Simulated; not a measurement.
**Charge state −1 of C_Ga in GaN (P6_3mc)**

Wanted: the geometry of C_Ga at charge −1 in GaN (P6_3mc), and the states that it brings. We take a cell of 72 host atoms with 1 Ga taken out and 1 C put in.

Main program and level: unnamed code; plane-wave PAW DFT, r2SCAN; relaxation and single points of a defect supercell at fixed charge in a uniform background.

## (1) Starting point

The cell holds 72 atoms: 35 Ga, 36 N and 1 C. Its edges and angles: a = 9.550 Å, b = 9.550 Å, c = 10.368 Å, α = 90.0°, β = 90.0°, γ = 120.0°. It derives from GaN (space group P6_3mc). Nearest the centre at fractional (0.444, 0.556, 0.500): C34 at 0.00 Å, N11 at 1.95 Å, N43 at 1.95 Å, N35 at 1.95 Å, N40 at 1.95 Å, Ga9 at 3.18 Å, Ga13 at 3.18 Å, Ga41 at 3.18 Å. The cell carries charge −1.

Coordinates:

```xyz
72
Lattice="9.5498 0.0000 0.0000 -4.7749 8.2704 0.0000 0.0000 0.0000 10.3677" Properties=species:S:1:pos:R:3 pbc="T T T"
Ga    1.5916    0.9189    2.5873
Ga    0.0000    1.8379    5.1792
N     1.5916    0.9189    4.5405
N     0.0000    1.8379    1.9486
Ga    1.5916    0.9189    7.7711
Ga    0.0000    1.8379   10.3630
N     1.5916    0.9189    9.7243
N     0.0000    1.8379    7.1324
Ga    0.0000    3.6757    2.5873
Ga   -1.5916    4.5947    5.1792
N     0.0000    3.6757    4.5405
N    -1.5916    4.5947    1.9486
Ga    0.0000    3.6757    7.7711
Ga   -1.5916    4.5947   10.3630
N     0.0000    3.6757    9.7243
N    -1.5916    4.5947    7.1324
Ga   -1.5916    6.4325    2.5873
Ga   -3.1833    7.3515    5.1792
N    -1.5916    6.4325    4.5405
N    -3.1833    7.3515    1.9486
Ga   -1.5916    6.4325    7.7711
Ga   -3.1833    7.3515   10.3630
N    -1.5916    6.4325    9.7243
N    -3.1833    7.3515    7.1324
Ga    4.7749    0.9189    2.5873
Ga    3.1833    1.8379    5.1792
N     4.7749    0.9189    4.5405
N     3.1833    1.8379    1.9486
Ga    4.7749    0.9189    7.7711
Ga    3.1833    1.8379   10.3630
N     4.7749    0.9189    9.7243
N     3.1833    1.8379    7.1324
Ga    3.1833    3.6757    2.5873
C     1.5916    4.5947    5.1792
N     3.1833    3.6757    4.5405
N     1.5916    4.5947    1.9486
Ga    3.1833    3.6757    7.7711
Ga    1.5916    4.5947   10.3630
N     3.1833    3.6757    9.7243
N     1.5916    4.5947    7.1324
Ga    1.5916    6.4325    2.5873
Ga    0.0000    7.3515    5.1792
N     1.5916    6.4325    4.5405
N     0.0000    7.3515    1.9486
Ga    1.5916    6.4325    7.7711
Ga    0.0000    7.3515   10.3630
N     1.5916    6.4325    9.7243
N     0.0000    7.3515    7.1324
Ga    7.9582    0.9189    2.5873
Ga    6.3665    1.8379    5.1792
N     7.9582    0.9189    4.5405
N     6.3665    1.8379    1.9486
Ga    7.9582    0.9189    7.7711
Ga    6.3665    1.8379   10.3630
N     7.9582    0.9189    9.7243
N     6.3665    1.8379    7.1324
Ga    6.3665    3.6757    2.5873
Ga    4.7749    4.5947    5.1792
N     6.3665    3.6757    4.5405
N     4.7749    4.5947    1.9486
Ga    6.3665    3.6757    7.7711
Ga    4.7749    4.5947   10.3630
N     6.3665    3.6757    9.7243
N     4.7749    4.5947    7.1324
Ga    4.7749    6.4325    2.5873
Ga    3.1833    7.3515    5.1792
N     4.7749    6.4325    4.5405
N     3.1833    7.3515    1.9486
Ga    4.7749    6.4325    7.7711
Ga    3.1833    7.3515   10.3630
N     4.7749    6.4325    9.7243
N     3.1833    7.3515    7.1324
```

Screening for the image-charge correction: ε∞ = (5.83, 5.83, 6.02), ε0 = (10.10, 10.10, 11.19), computed on the host (DFPT, PBEsol, on the r2SCAN cell), and a cell off the functional's own equilibrium shifts the ionic part.

The cell's shortest repeat is 9.5 Å.

## (2) Relaxing the atoms, r2SCAN

Each atom starts 0.05 Å or so off its site in a random direction: a symmetric start keeps its symmetry, and would miss off-centre moves and Jahn–Teller distortions. Forces are taken at one point at (¼, ¼, ¼). The cell holds 1 electron more than the neutral one, with a uniform background that keeps it neutral on the whole.

Contents of qm1.relax/input.yaml:

```yaml
crystal:
  lattice:
    - [9.54981763, 0.0, 0.0]
    - [-4.77490882, 8.27038467, 0.0]
    - [0.0, 0.0, 10.36766323]
  atoms:
    - { symbol: Ga, position: [0.22222222, 0.11111111, 0.24955312] }
    - { symbol: Ga, position: [0.11111111, 0.22222222, 0.49955312] }
    - { symbol: "N", position: [0.22222222, 0.11111111, 0.43794688] }
    - { symbol: "N", position: [0.11111111, 0.22222222, 0.18794688] }
    - { symbol: Ga, position: [0.22222222, 0.11111111, 0.74955312] }
    - { symbol: Ga, position: [0.11111111, 0.22222222, 0.99955312] }
    - { symbol: "N", position: [0.22222222, 0.11111111, 0.93794688] }
    - { symbol: "N", position: [0.11111111, 0.22222222, 0.68794688] }
    - { symbol: Ga, position: [0.22222222, 0.44444444, 0.24955312] }
    - { symbol: Ga, position: [0.11111111, 0.55555556, 0.49955312] }
    - { symbol: "N", position: [0.22222222, 0.44444444, 0.43794688] }
    - { symbol: "N", position: [0.11111111, 0.55555556, 0.18794688] }
    - { symbol: Ga, position: [0.22222222, 0.44444444, 0.74955312] }
    - { symbol: Ga, position: [0.11111111, 0.55555556, 0.99955312] }
    - { symbol: "N", position: [0.22222222, 0.44444444, 0.93794688] }
    - { symbol: "N", position: [0.11111111, 0.55555556, 0.68794688] }
    - { symbol: Ga, position: [0.22222222, 0.77777778, 0.24955312] }
    - { symbol: Ga, position: [0.11111111, 0.88888889, 0.49955312] }
    - { symbol: "N", position: [0.22222222, 0.77777778, 0.43794688] }
    - { symbol: "N", position: [0.11111111, 0.88888889, 0.18794688] }
    - { symbol: Ga, position: [0.22222222, 0.77777778, 0.74955312] }
    - { symbol: Ga, position: [0.11111111, 0.88888889, 0.99955312] }
    - { symbol: "N", position: [0.22222222, 0.77777778, 0.93794688] }
    - { symbol: "N", position: [0.11111111, 0.88888889, 0.68794688] }
    - { symbol: Ga, position: [0.55555556, 0.11111111, 0.24955312] }
    - { symbol: Ga, position: [0.44444444, 0.22222222, 0.49955312] }
    - { symbol: "N", position: [0.55555556, 0.11111111, 0.43794688] }
    - { symbol: "N", position: [0.44444444, 0.22222222, 0.18794688] }
    - { symbol: Ga, position: [0.55555556, 0.11111111, 0.74955312] }
    - { symbol: Ga, position: [0.44444444, 0.22222222, 0.99955312] }
    - { symbol: "N", position: [0.55555556, 0.11111111, 0.93794688] }
    - { symbol: "N", position: [0.44444444, 0.22222222, 0.68794688] }
    - { symbol: Ga, position: [0.55555556, 0.44444444, 0.24955312] }
    - { symbol: C, position: [0.44444444, 0.55555556, 0.49955312] }
    - { symbol: "N", position: [0.55555556, 0.44444444, 0.43794688] }
    - { symbol: "N", position: [0.44444444, 0.55555556, 0.18794688] }
    - { symbol: Ga, position: [0.55555556, 0.44444444, 0.74955312] }
    - { symbol: Ga, position: [0.44444444, 0.55555556, 0.99955312] }
    - { symbol: "N", position: [0.55555556, 0.44444444, 0.93794688] }
    - { symbol: "N", position: [0.44444444, 0.55555556, 0.68794688] }
    - { symbol: Ga, position: [0.55555556, 0.77777778, 0.24955312] }
    - { symbol: Ga, position: [0.44444444, 0.88888889, 0.49955312] }
    - { symbol: "N", position: [0.55555556, 0.77777778, 0.43794688] }
    - { symbol: "N", position: [0.44444444, 0.88888889, 0.18794688] }
    - { symbol: Ga, position: [0.55555556, 0.77777778, 0.74955312] }
    - { symbol: Ga, position: [0.44444444, 0.88888889, 0.99955312] }
    - { symbol: "N", position: [0.55555556, 0.77777778, 0.93794688] }
    - { symbol: "N", position: [0.44444444, 0.88888889, 0.68794688] }
    - { symbol: Ga, position: [0.88888889, 0.11111111, 0.24955312] }
    - { symbol: Ga, position: [0.77777778, 0.22222222, 0.49955312] }
    - { symbol: "N", position: [0.88888889, 0.11111111, 0.43794688] }
    - { symbol: "N", position: [0.77777778, 0.22222222, 0.18794688] }
    - { symbol: Ga, position: [0.88888889, 0.11111111, 0.74955312] }
    - { symbol: Ga, position: [0.77777778, 0.22222222, 0.99955312] }
    - { symbol: "N", position: [0.88888889, 0.11111111, 0.93794688] }
    - { symbol: "N", position: [0.77777778, 0.22222222, 0.68794688] }
    - { symbol: Ga, position: [0.88888889, 0.44444444, 0.24955312] }
    - { symbol: Ga, position: [0.77777778, 0.55555556, 0.49955312] }
    - { symbol: "N", position: [0.88888889, 0.44444444, 0.43794688] }
    - { symbol: "N", position: [0.77777778, 0.55555556, 0.18794688] }
    - { symbol: Ga, position: [0.88888889, 0.44444444, 0.74955312] }
    - { symbol: Ga, position: [0.77777778, 0.55555556, 0.99955312] }
    - { symbol: "N", position: [0.88888889, 0.44444444, 0.93794688] }
    - { symbol: "N", position: [0.77777778, 0.55555556, 0.68794688] }
    - { symbol: Ga, position: [0.88888889, 0.77777778, 0.24955312] }
    - { symbol: Ga, position: [0.77777778, 0.88888889, 0.49955312] }
    - { symbol: "N", position: [0.88888889, 0.77777778, 0.43794688] }
    - { symbol: "N", position: [0.77777778, 0.88888889, 0.18794688] }
    - { symbol: Ga, position: [0.88888889, 0.77777778, 0.74955312] }
    - { symbol: Ga, position: [0.77777778, 0.88888889, 0.99955312] }
    - { symbol: "N", position: [0.88888889, 0.77777778, 0.93794688] }
    - { symbol: "N", position: [0.77777778, 0.88888889, 0.68794688] }
  host:
    repeats: [3, 3, 2]
    atoms:
      - { symbol: Ga, position: [0.66666667, 0.33333333, 0.49910624] }
      - { symbol: Ga, position: [0.33333333, 0.66666667, 0.99910624] }
      - { symbol: "N", position: [0.66666667, 0.33333333, 0.87589376] }
      - { symbol: "N", position: [0.33333333, 0.66666667, 0.37589376] }
total_charge: -1
basis:
  ecutwfc: 500
  xc_grid: 2
hamiltonian:
  xc: r2scan
  pseudopotentials: { kind: paw, paw: { folder: soft_1 } }
kpoints:
  mp_grid: { grid: [1, 1, 1], shift: [0.25, 0.25, 0.25] }
scf:
  occupations: { method: fixed }
  max_iter: 100
output:
  forces: true
  charged_corrections:
    epsilon: [5.83, 5.83, 6.02]
    static_epsilon: [10.1, 10.1, 11.19]
    defect_position: [0.444444, 0.555556, 0.499553]
relax:
  f_tol: 0.02
  max_steps: 80
  random_displacement: { amplitude: 0.05, seed: 9694 }
checkpoint:
  write: "../qm1.relax.run"
  compress: false
  write_wavefunctions: true
  write_every: 100000
```

Started as:

```bash
> dft run input.yaml --threads 8 --pin off --max-ram 15073MiB --backend cpu --events-out ev --progress --plain --runs-dir out
```

Numbers of over 12 decimals in the logs are rounded to 6 here.

The log of the run:

```text
[... repeated set-up lines and file paths are left out, and long positions are rounded to six places ...]
Engine: dft, aarch64-unknown-linux-gnu
Pseudopotentials: kind: paw
Pseudopotential: Ga, paw, valence charge 13, recommended cutoff 500 eV (meta_gga), soft_1/Ga.paw
Pseudopotential: N, paw, valence charge 5, recommended cutoff 500 eV (meta_gga), soft_1/N.paw
Pseudopotential: C, paw, valence charge 4, recommended cutoff 500 eV (meta_gga), soft_1/C.paw
Functional definition: r2SCAN
  parameter k0 = 0.174
  parameter k1 = 0.065
  parameter a1 = 4.9479
  exchange = r2scan_x(k0 = k0, k1 = k1, a1 = a1)
  correlation = r2scan_c
Crystal: 72 atoms, lattice volume = 818.845 Å³
Basis set: ecut = 500 eV, 20899 PW (Γ), exchange–correlation on 144×144×160 points (8 copies of the dense FFT grid, shifted against one another)
Bands: 392, of which v1, the nominal top of the filled ones, is band 320 counted from 1 (319 counted from 0)
Symmetry: 1 space group operations
k-points: 1
Non-local potential: Ga, projectors of the file, l = 0: 2, l = 1: 2, l = 2: 3, l = 3: 1
Non-local potential: N, projectors of the file, l = 0: 2, l = 1: 2, l = 2: 1
Non-local potential: C, projectors of the file, l = 0: 2, l = 1: 2, l = 2: 1
PAW form: soft (Blöchl's): semilocal exchange-correlation on the pseudo side does not see the compensation charge
PAW frozen core: Ga, regenerated for the run's functional (the file was generated under x = pbe(κ = 0.804, μ = 0.219515), c = pbe(β = 0.066725))
PAW frozen core: N, regenerated for the run's functional (the file was generated under x = pbe(κ = 0.804, μ = 0.219515), c = pbe(β = 0.066725))
PAW frozen core: C, regenerated for the run's functional (the file was generated under x = pbe(κ = 0.804, μ = 0.219515), c = pbe(β = 0.066725))
PAW one-centre angular grid: Ga, 590 points (default); XC on 160 Gauss nodes
PAW one-centre angular grid: N, 302 points (default); XC on 160 Gauss nodes
PAW one-centre angular grid: C, 302 points (default); XC on 219 of its mesh's 2255 points in the sphere
Initial density: superposition of atomic densities (chi_scale 0.1, normalization cell, long waves kept (reshape's long-wave potential 0.30 eV rms))
Initial wavefunctions: pseudopotential atomic-orbital guess
Functional: x = r2scan, c = r2scan; τ floored in thin density (d = 2e-4 eV/Å³)
SCF iter   1: F=—  HF=-146807.536739 eV  |F-HF|=—  |Δ(HF+E_count)|=         —  Δρ=1.12e-1  dr2=9.80e1  dr2_τ=1.04e1  ethr=3.10e-3  ⟨swp⟩=4.0  Hψ=1022  notcnv=0  defer=68
preconditioner: auto → Resta (q_TF=auto, 2.619 Å⁻¹)  ε∞=4.4  [insulator: Δε(μ)=0.440 eV  Ē_g=17.690 eV  n_scr=236 (ndim 8)  ℏωp=32.8 eV  f_vac=0.000  ε∞_Penn≈4.4]
SCF iter   2: F=—  HF=-146789.915625 eV  |F-HF|=—  |Δ(HF+E_count)|=    1.76e1  Δρ=5.11e-2  dr2=1.26e1  dr2_τ=1.61e0  ethr=3.10e-3  ⟨swp⟩=3.0  Hψ=758  notcnv=0  defer=70
SCF iter   3: F=—  HF=-146791.070058 eV  |F-HF|=—  |Δ(HF+E_count)|=    1.15e0  Δρ=2.18e-2  dr2=2.66e0  dr2_τ=1.68e-1  ethr=1.96e-3  ⟨swp⟩=2.0  Hψ=542  notcnv=0  defer=66
SCF iter   4: F=—  HF=-146791.073480 eV  |F-HF|=—  |Δ(HF+E_count)|=   3.42e-3  Δρ=5.06e-3  dr2=2.55e-1  dr2_τ=4.03e-2  ethr=4.16e-4  ⟨swp⟩=2.0  Hψ=430  notcnv=0  defer=70
SCF iter   5: F=—  HF=-146791.079828 eV  |F-HF|=—  |Δ(HF+E_count)|=   6.35e-3  Δρ=2.72e-3  dr2=4.87e-2  dr2_τ=6.08e-3  ethr=3.98e-5  ⟨swp⟩=3.0  Hψ=617  notcnv=0  defer=70
SCF iter   6: F=—  HF=-146791.088110 eV  |F-HF|=—  |Δ(HF+E_count)|=   8.28e-3  Δρ=1.18e-3  dr2=9.66e-3  dr2_τ=1.39e-3  ethr=7.61e-6  ⟨swp⟩=3.0  Hψ=617  notcnv=0  defer=70
SCF iter   7: F=—  HF=-146791.088635 eV  |F-HF|=—  |Δ(HF+E_count)|=   5.25e-4  Δρ=2.06e-4  dr2=4.02e-4  dr2_τ=3.47e-5  ethr=1.51e-6  ⟨swp⟩=2.0  Hψ=679  notcnv=0  defer=70
SCF iter   8: F=—  HF=-146791.088680 eV  |F-HF|=—  |Δ(HF+E_count)|=   4.42e-5  Δρ=9.69e-5  dr2=7.51e-5  dr2_τ=8.89e-6  ethr=6.28e-8  ⟨swp⟩=2.0  Hψ=625  notcnv=0  defer=70
SCF iter   9: F=-146791.088692 eV  HF=-146791.088694 eV  |F-HF|=2.02e-6  |Δ(HF+E_count)|=   1.43e-5  Δρ=3.19e-5  dr2=8.41e-6  dr2_τ=6.28e-7  ethr=1.56e-9  ⟨swp⟩=2.0  Hψ=1331  notcnv=0
SCF 1 converged in 9 iterations: F = -146791.088692 eV  dr2 = 8.41e-6
  greatest PAW one-centre occupation: 0.994 electrons in one spin orbital (limit 2), on the Ga atom at site 0 (counted from 0), in its partial waves of l = 2
relax step   1: F+E_penalty+E_count = -146791.08869182 eV  Δ(F+E_penalty+E_count) = +0.000e0 eV  max|allowed force component| = 2.138e0 eV/Å  Δτ_max = 0.0000 Å  (9 SCF iters, dr2 threshold 1.00e-5 eV, accepted)
[...]
relax step   2: F+E_penalty+E_count = -146792.49764785 eV  Δ(F+E_penalty+E_count) = -1.409e0 eV  max|allowed force component| = 1.036e0 eV/Å  Δτ_max = 0.0673 Å  (6 SCF iters, dr2 threshold 1.00e-4 eV, accepted)
relax step   3: F+E_penalty+E_count = -146793.00548184 eV  Δ(F+E_penalty+E_count) = -5.078e-1 eV  max|allowed force component| = 3.245e-1 eV/Å  Δτ_max = 0.0644 Å  (6 SCF iters, dr2 threshold 6.70e-5 eV, accepted)
relax step   4: F+E_penalty+E_count = -146793.03932599 eV  Δ(F+E_penalty+E_count) = -3.384e-2 eV  max|allowed force component| = 2.994e-1 eV/Å  Δτ_max = 0.0245 Å  (6 SCF iters, dr2 threshold 1.03e-5 eV, accepted)
[...]
relax step  12: F+E_penalty+E_count = -146794.01726196 eV  Δ(F+E_penalty+E_count) = -1.519e-2 eV  max|allowed force component| = 1.919e-1 eV/Å  Δτ_max = 0.0449 Å  (5 SCF iters, dr2 threshold 1.00e-4 eV, accepted)
relax step  13: F+E_penalty+E_count = -146794.02475349 eV  Δ(F+E_penalty+E_count) = -7.492e-3 eV  max|allowed force component| = 1.907e-1 eV/Å  Δτ_max = 0.0596 Å  (7 SCF iters, dr2 threshold 2.76e-6 eV, accepted)
relax step  14: F+E_penalty+E_count = -146794.03312280 eV  Δ(F+E_penalty+E_count) = -8.369e-3 eV  max|allowed force component| = 1.111e-1 eV/Å  Δτ_max = 0.0392 Å  (6 SCF iters, dr2 threshold 2.73e-6 eV, accepted)
relax step  15: F+E_penalty+E_count = -146794.03415431 eV  Δ(F+E_penalty+E_count) = -1.032e-3 eV  max|allowed force component| = 9.055e-2 eV/Å  Δτ_max = 0.0513 Å  (6 SCF iters, dr2 threshold 4.19e-6 eV, accepted)
relax step  16: F+E_penalty+E_count = -146794.03543455 eV  Δ(F+E_penalty+E_count) = -1.280e-3 eV  max|allowed force component| = 3.571e-2 eV/Å  Δτ_max = 0.0156 Å  (5 SCF iters, dr2 threshold 2.78e-6 eV, accepted)
[...]
relax step  17: F+E_penalty+E_count = -146794.03554540 eV  Δ(F+E_penalty+E_count) = -1.108e-4 eV  max|allowed force component| = 9.589e-3 eV/Å  Δτ_max = 0.0079 Å  (6 SCF iters, accepted)
NSCF: frozen V_eff on 1 k-points
the band table was solved once a step of the walk had ended and its energy, with any forces and stress, was formed, with the checks that follow a solve (1501 applications of the Hamiltonian). They found nothing against the state; [...]
iter 1 solved again at ethr=5.30e-12 eV; its pass at ethr=3.10e-3 eV (dr2=3.39e-8 eV) is discarded
SCF iter   1: F=—  HF=-146794.035545 eV  |F-HF|=—  |Δ(HF+E_count)|=         —  Δρ=2.06e-6  dr2=3.37e-8  dr2_τ=4.96e-9  ethr=5.30e-12  ⟨swp⟩=2.0  Hψ=1408  notcnv=0
SCF iter   2: F=-146794.035545 eV  HF=-146794.035545 eV  |F-HF|=2.12e-9  |Δ(HF+E_count)|=   4.80e-9  Δρ=7.32e-7  dr2=4.70e-9  dr2_τ=8.18e-10  ethr=5.27e-12  ⟨swp⟩=3.0  Hψ=1036  notcnv=0
SCF 18 converged in 2 iterations: F = -146794.035545 eV  dr2 = 4.70e-9
NSCF: frozen V_eff on 1 k-points
the band table was solved once a step of the walk had ended and its energy, with any forces and stress, was formed, with the checks that follow a solve (1116 applications of the Hamiltonian). They found nothing against the state; [...]
SCF converged after 2 iterations
Free energy (F): -146794.035545 eV
Harris-Foulkes:  -146794.035545 eV  (|F-HF|=2.12e-9)
Internal energy: -146794.035545 eV  (E = F + TS)
E sigma→0 (E₀):  -146794.035545 eV
Fermi energy:    10.434827 eV
--- Per-component energies (eV) ---
  E_band       = -640.591212
  E_kinetic    = 8643.282278
  E_local      = -51124.273488  (includes V_loc(G=0)·N_el)
  E_nonlocal   = -1793.377045
  E_hartree    = 32134.112093
  E_xc         = -4169.244697
  E_vxc        = -5061.066753  (∫ρ·V_xc dr)
  E_paw        = -75180.094758  (= ΣΔE_a)
  E_vpaw       = -15850.044238  (= ΣTr[D̂ρ^β])
  E_aug_tail   = 0.000943  (compensation charges beyond the density's cutoff)
  E_vtau       = 276.661375  (kinetic-family band-sum trace: ∫τ·v_τ [+ j·A + Jᵃ·Aᵃ] dr)
  E_ewald      = -55280.494478
  E_core_change = -23.946394  (= ΣΔE_core)
  E_smearing   = -0.000000  (= −TS)
  E_closure    = 0.000000  (closes the sum)
  E_deformation_potential = -17.874055  (in the stress; not in F)
  Σ components = -146794.035545   (vs F -146794.035545, Δ=0.00e0)
--- Forces (eV/Å), atoms counted from 1 ---
  atom   1  Ga    -0.00040160     0.00117734    -0.00019208
  atom   2  Ga     0.00110927     0.00006686    -0.00401531
  [... 6 atoms left out ...]
  atom   9  Ga     0.00236887     0.00133911    -0.00392826
  [... 1 atom left out ...]
  atom  11  N     -0.00697019    -0.00787613    -0.00675719
  [... 1 atom left out ...]
  atom  13  Ga     0.00077608     0.00087868     0.00080839
  [... 19 atoms left out ...]
  atom  33  Ga    -0.00151641     0.00008479     0.00154469
  atom  34  C      0.00956132     0.00569565    -0.00666167
  atom  35  N     -0.00287411     0.00153852    -0.00042014
  [... 4 atoms left out ...]
  atom  40  N      0.00350905     0.00159264     0.00654697
  atom  41  Ga    -0.00024266    -0.00281788     0.00414047
  [... 1 atom left out ...]
  atom  43  N     -0.00142572    -0.00121489    -0.00068839
  [... 1 atom left out ...]
  atom  45  Ga    -0.00116535    -0.00049687     0.00097202
  [... 27 atoms left out ...]
  max |Σ_I F_I| component: 6.03e-3 eV/Å
--- Charged-cell corrections in eV (Makov–Payne, q = -1.000 e, ε = [10.100, 10.100, 11.190]) ---
  F (periodic)     = -146794.035545  (uncorrected; the corrections below are reported, never added to it)
  E_corr1          = +0.209877  (monopole, q²α_M/2ε̄L, of the cell on which ε is isotropic)
  F Makov-Payne    = -146793.825668  (F + E_corr1; no measured alignment; for a localised charge, not one spread in a band: unchecked)
  no potential alignment in this run, which stands beside a crystal: run the host's input off dft write-host-input, and read the two finished runs by dft place-levels (neither reads a slab, a wire or a sheet, whose cell leaves a vacuum)
--- Band table (eV) ---
  k-point 0: bands = ["-10.1326", "-7.3897", "-7.2075", "-7.1327", [... 384 left out ...] "18.4624", "18.5014", "18.5969", "18.6659"]
--- Relaxed structure (17 steps of the walk, 16 accepted, 0 SCFs on fresh bases) ---
  F+E_penalty+E_count = -146794.03554540 eV   max|allowed force component| = 9.589e-3 eV/Å
  atoms:
    - { symbol: Ga, position: [0.224164, 0.111360, 0.249505] }
    - { symbol: Ga, position: [0.104569, 0.207335, 0.503994] }
    [... 6 atoms left out ...]
    - { symbol: Ga, position: [0.228403, 0.447819, 0.226417] }
    [... 1 atom left out ...]
    - { symbol: N, position: [0.225712, 0.448556, 0.424447] }
    [... 1 atom left out ...]
    - { symbol: Ga, position: [0.226121, 0.446458, 0.752014] }
    [... 19 atoms left out ...]
    - { symbol: Ga, position: [0.556009, 0.445585, 0.249447] }
    - { symbol: C, position: [0.351864, 0.508598, 0.490448] }
    - { symbol: N, position: [0.559446, 0.437348, 0.430530] }
    [... 4 atoms left out ...]
    - { symbol: N, position: [0.448244, 0.557570, 0.739786] }
    - { symbol: Ga, position: [0.555796, 0.776268, 0.249929] }
    [... 1 atom left out ...]
    - { symbol: N, position: [0.558831, 0.787982, 0.431624] }
    [... 1 atom left out ...]
    - { symbol: Ga, position: [0.557690, 0.779840, 0.750776] }
    [... 27 atoms left out ...]
```

Run time: 10 min. Hardware: 8 threads of Arm Neoverse N1, shared host; peak memory 2.8 GiB; 59 min of CPU time.

(Part 1 of 2 ends here.)

[Logs are printed without paths, hosts, clocks, repeated set-up lines and the standing remarks that a program may print on its own settings, such as how far it seeks lower states.]

[Hosts, paths, dates, database ids (printed as entryN), source tags and the programs' standing remarks are cut or masked in the printed files.]

[A defect's name tells the site on which it was built; relaxed atoms can leave that site.]

[For some hosts the program warned that the k-mesh of the response run may be too coarse for force constants and the static dielectric constant; such warnings are not shown here.]
